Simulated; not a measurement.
# V_Si in ThSiO4 (I4_1/amd), charge 0, part 3 of 3

How does the lattice of ThSiO4 (I4_1/amd) respond to V_Si at charge 0, and which states lie at the filling edge? The model is a cell of 48 host atoms with 1 Si taken out.

Plane-wave PAW DFT, PBEsol and r2SCAN; relaxation and single points of a defect supercell.

So far. Step 3 (Single point): Under PBEsol at the zone centre alone, the highest filled state is spin down, spread over 21 of 47 atoms, and the lowest empty one, 0.14 eV above it, is spin up, spread over 7 of 47 atoms.

**4. Single point, r2SCAN**

Level of this step: plane-wave PAW DFT, r2SCAN; single point of a neutral defect supercell on the structure relaxed with PBEsol.

r2SCAN on the same structure is run to see how far the result rests on the functional, though not on the errors that semilocal functionals share. This run also reports how far each state near the gap is spread, and the spin density at the nuclei.

q0_M2.r2scan/input.yaml

```yaml
crystal:
  checkpoint: "../q0_M2.relax.run"
  host: checkpoint
basis:
  ecutwfc: 500
  xc_grid: 2
hamiltonian:
  xc: r2scan
kpoints:
  mp_grid: { grid: [1, 1, 1] }
magnetization:
  spin_polarized: true
  initial_magnetization: 2
  spin_locking: { lock_magnetization: hard }
scf:
  occupations: { method: fermi_dirac, width: 0.01 }
  max_iter: 80
output:
  forces: true
  eigenvalues: true
  charged_corrections:
    epsilon: [3.7, 3.7, 3.93]
    static_epsilon: [13.47, 13.47, 11.97]
    defect_position: [0.5, 0.5, 0.5]
  eigenstates: { localisation: true }
  populations: true
  efg: {}
  band_densities: [{ bands: [v1, v1] }, { bands: [c1, c1] }]
  write_density: true
  write_potential: true
  volumetric_format: npy
  elf: true
checkpoint:
  write: "../q0_M2.r2scan.run"
  compress: false
  write_wavefunctions: false
  write_every: 100000
```

Run with:

```console
$ dft run input.yaml --threads 4 --pin off --max-ram 7536MiB --backend cpu --events-out ev --progress --plain --runs-dir out
```

Numbers of over 12 decimals in the logs are rounded to 6 here.

The log of the run:

```text
[...]
Warning: This run holds its total moment fixed (magnetization.spin_locking.lock_magnetization: hard) and mixes its density by anderson or broyden (scf.mixing.algorithm, typed or taken by auto). [...]
[...]
Crystal: 47 atoms, lattice volume = 640.664 Å³
Basis set: ecut = 500 eV, 16275 PW (Γ), exchange–correlation on 144×144×150 points (8 copies of the dense FFT grid, shifted against one another)
Bands: 206, of which v1, the nominal top of the filled ones, is band 158 counted from 1 (157 counted from 0)
Symmetry: 1 space group operations
[...]
k-points: 1
[...]
Starting moments: Σ|m| = 2 μB on 2 of 47 sites
[...]
--- Band table (eV) ---
[...]
--- Löwdin populations: 47 sites ---
  site symbol       q [e]    m [muB]
     0     Th     10.6404    -0.0012
     1     Th     10.6823    -0.0106
  [... 1 atom left out ...]
     3     Th     10.7176    -0.0309
[...]
16      O      6.2649     0.8563
[...]
22      O      6.6597     0.0569
[...]
25      O      6.6589    -0.0656
[...]
29      O      6.2659     0.8567
  [... 2 atoms left out ...]
    32      O      6.3471     0.5095
  [... 3 atoms left out ...]
    36      O      6.6860     0.0037
  [... 2 atoms left out ...]
    39      O      6.6860     0.0043
  [... 5 atoms left out ...]
    45      O      6.3530    -0.4007
  [... 1 atom left out ...]
  spilling = 0.006804 (of n_electrons = 316.000000)
--- Band densities, each state counted as filled ---
  window                                       electrons  max residual (eV)  cut levels
  bands: [v1, v1]                    1.000000 + 1.000000             1.3e-4           0
  bands: [c1, c1]                    1.000000 + 1.000000             6.1e-5           0
[key lines of the parts left out:]
SCF converged after 31 iterations
Magnetization: 2.0000 μB (159.0000 up, 157.0000 down)
Free energy (F): -128698.829320 eV
Fermi energy:    7.140846 (↑ 7.103436, ↓ 7.180566) eV
```

Run time: 63 s. Hardware: 4 threads of Arm Neoverse V2, shared host; peak memory 1.6 GiB.

Under r2SCAN at the zone centre alone the largest force component on this structure is 1.17 eV/Å, so it isn't at rest in these settings.

Under r2SCAN at the zone centre alone, the highest filled state is spin down, spread over 11 of 47 atoms, and the lowest empty one, 0.39 eV above it, is spin up, spread over 4 of 47 atoms.

The largest moments in the atoms' spheres: O30 0.79, O17 0.79, O33 0.48, O46 -0.37, O44 0.06, O26 -0.05 μB.

Contact couplings A = (2/3) μ0 ge μB gN μN ρs / (2S h), for each element's most abundant magnetic isotope:

| atom | isotope | distance from the centre (Å) | contact spin density (e/Å³) | A (MHz) |
| --- | --- | --- | --- | --- |
| Th5 | 229Th | 3.84 | 6.16 | 65.7 |
| Th7 | 229Th | 3.84 | -4.97 | -53.0 |
| Th4 | 229Th | 3.12 | 4.68 | 49.9 |
| O30 | 17O | 1.80 | 0.942 | -42.3 |
| O17 | 17O | 1.81 | 0.939 | -42.2 |

Spin density in the ac plane at fractional y = 0.500, through the centre, with atoms of Th and O within 0.45 Å of it.

Values in e/Å³, 13 rows by 16 columns, each cell a mean:
```
0.0 0.0 0.0 0.0 0.0 0.0 0.0 0.0 0.0 0.0 0.0 0.0 0.0 0.0 0.0 0.0
0.0 0.0 0.0 0.0 0.0 0.0 0.0 0.0 0.0 0.0 0.0 0.0 0.0 0.0 0.0 0.0
0.0 0.0 0.0 0.0 0.0 0.0 0.0 0.0 0.0 0.0 0.0 0.0 0.0 0.0 0.0 0.0
0.0 0.0 0.0 0.0 0.0 0.0 0.0 0.0 0.0 0.0 0.0 0.0 0.0 0.0 0.0 0.0
0.0 0.0 0.0 0.0 0.0 0.0 0.0 0.0 0.0 0.0 0.0 0.0 0.0 0.0 0.0 0.0
0.0 0.0 0.0 0.0 0.1 0.2 0.0 0.0 0.0 0.0 0.0 0.0 0.0 0.0 0.0 0.0
0.0 0.0 0.0 0.0 0.5 0.5 0.1 0.0 0.0 0.0 0.0 0.0 0.0 0.0 0.0 0.0
0.0 0.0 0.0 0.0 0.0 0.1 0.0 0.0 0.0 0.1 0.2 0.0 0.0 0.0 0.0 0.0
0.0 0.0 0.0 0.0 0.0 0.0 0.0 0.0 0.0 0.1 1.0 0.5 0.1 0.0 0.0 0.0
0.0 0.0 0.0 0.0 0.0 0.0 0.0 0.0 0.0 0.0 0.0 0.5 0.3 0.0 0.0 0.0
0.0 0.0 0.0 0.0 0.0 0.0 0.0 0.0 0.0 0.0 0.0 0.0 0.0 0.0 0.0 0.0
0.0 0.0 0.0 0.0 0.0 0.0 0.0 0.0 0.0 0.0 0.0 0.0 0.0 0.0 0.0 0.0
0.0 0.0 0.0 0.0 0.0 0.0 0.0 0.0 0.0 0.0 0.0 0.0 0.0 0.0 0.0 0.0
```
Columns run along a (9.5 Å), rows up along c (10.1 Å). Atoms in or near the plane, at fractional coordinates: Th at (0.50, 0.00), O at (0.87, 0.45), O at (0.69, 0.31), O at (0.31, 0.50), O at (0.13, 0.87).

From the caveats of place-levels on the PBEsol run of this state at the zone centre alone, each cut to its opening words:

- charge 0 (2 μB): its only k-point is the zone centre, where a defect's energies can be off by tenths of an eV or more
- charge 0 (2 μB): its alignment with the host at atomic sites is doubtful: the cell is too small to show whether the defect's potential has decayed: take a larger one
- charge 0 (2 μB): flagged: stability check not made

**5. Outcome**

| Item | Value |
| --- | --- |
| charge | 0 |
| total moment | 2.00 μB, locked in the input |
| energy gained in the first finished relaxation of this state as set up | 1.32 eV, from the randomly displaced start |
| largest displacement from the ideal sites (PBEsol) | 0.21 Å |
| atoms nearest to the centre (PBEsol) | O 1.80, O 1.81, O 1.82, O 1.84, Th 3.08, Th 3.12 Å |
| highest filled state at the first k-point (PBEsol, zone centre alone) | spin down, spread over 21 of 47 atoms |
| lowest empty state at the first k-point (PBEsol, zone centre alone) | 0.14 eV above it, spin up, spread over 7 of 47 atoms |
| largest moment in an atom's sphere (PBEsol, zone centre alone) | 0.65 μB on O30; 1 other comes within a tenth of that |
| largest contact hyperfine coupling (PBEsol, zone centre alone) | 69 MHz (229Th, Th4) |
| highest filled state at the first k-point (r2SCAN, zone centre alone) | spin down, spread over 11 of 47 atoms |
| lowest empty state at the first k-point (r2SCAN, zone centre alone) | 0.39 eV above it, spin up, spread over 4 of 47 atoms |
| largest moment in an atom's sphere (r2SCAN, zone centre alone) | 0.79 μB on O30; 1 other comes within a tenth of that |

At charge 0 the cell relaxes by 1.32 eV from its start (a figure that depends in part on that start) in its first finished relaxation; after the last one (PBEsol) atoms stand up to 0.21 Å from the ideal sites; at the first k-point (PBEsol, zone centre alone) the highest filled state is spread over 21 of 47 atoms and the lowest empty one lies 0.14 eV above it. place-levels (PBEsol) holds charge 0 at 2 μB (lowest) and 0 μB (0.16 eV over the lowest), and puts (0/−1) at 0.16 eV above the valence top, with a gap of 4.98 eV. The energy fell by 1.315 eV from the randomly displaced start; against the sites as typed, O17 ends farthest off, by 0.21 Å, once the mean shift is taken out. Limits (PBEsol results): sampling at the zone centre alone can move energies of charged and open-shell states by tenths of an eV or more in cells of this size; PBEsol makes the gap too small and tends to spread out bound carriers; spin–orbit coupling, which can matter with heavy atoms, is left out.

[Logs are printed without paths, hosts, clocks, repeated set-up lines and the standing remarks that a program may print on its own settings, such as how far it seeks lower states.]

[Hosts, paths, dates, database ids (printed as entryN), source tags and the programs' standing remarks are cut or masked in the printed files.]

[A defect's name tells the site on which it was built; relaxed atoms can leave that site.]

[For some hosts the program warned that the k-mesh of the response run may be too coarse for force constants and the static dielectric constant; such warnings are not shown here.]
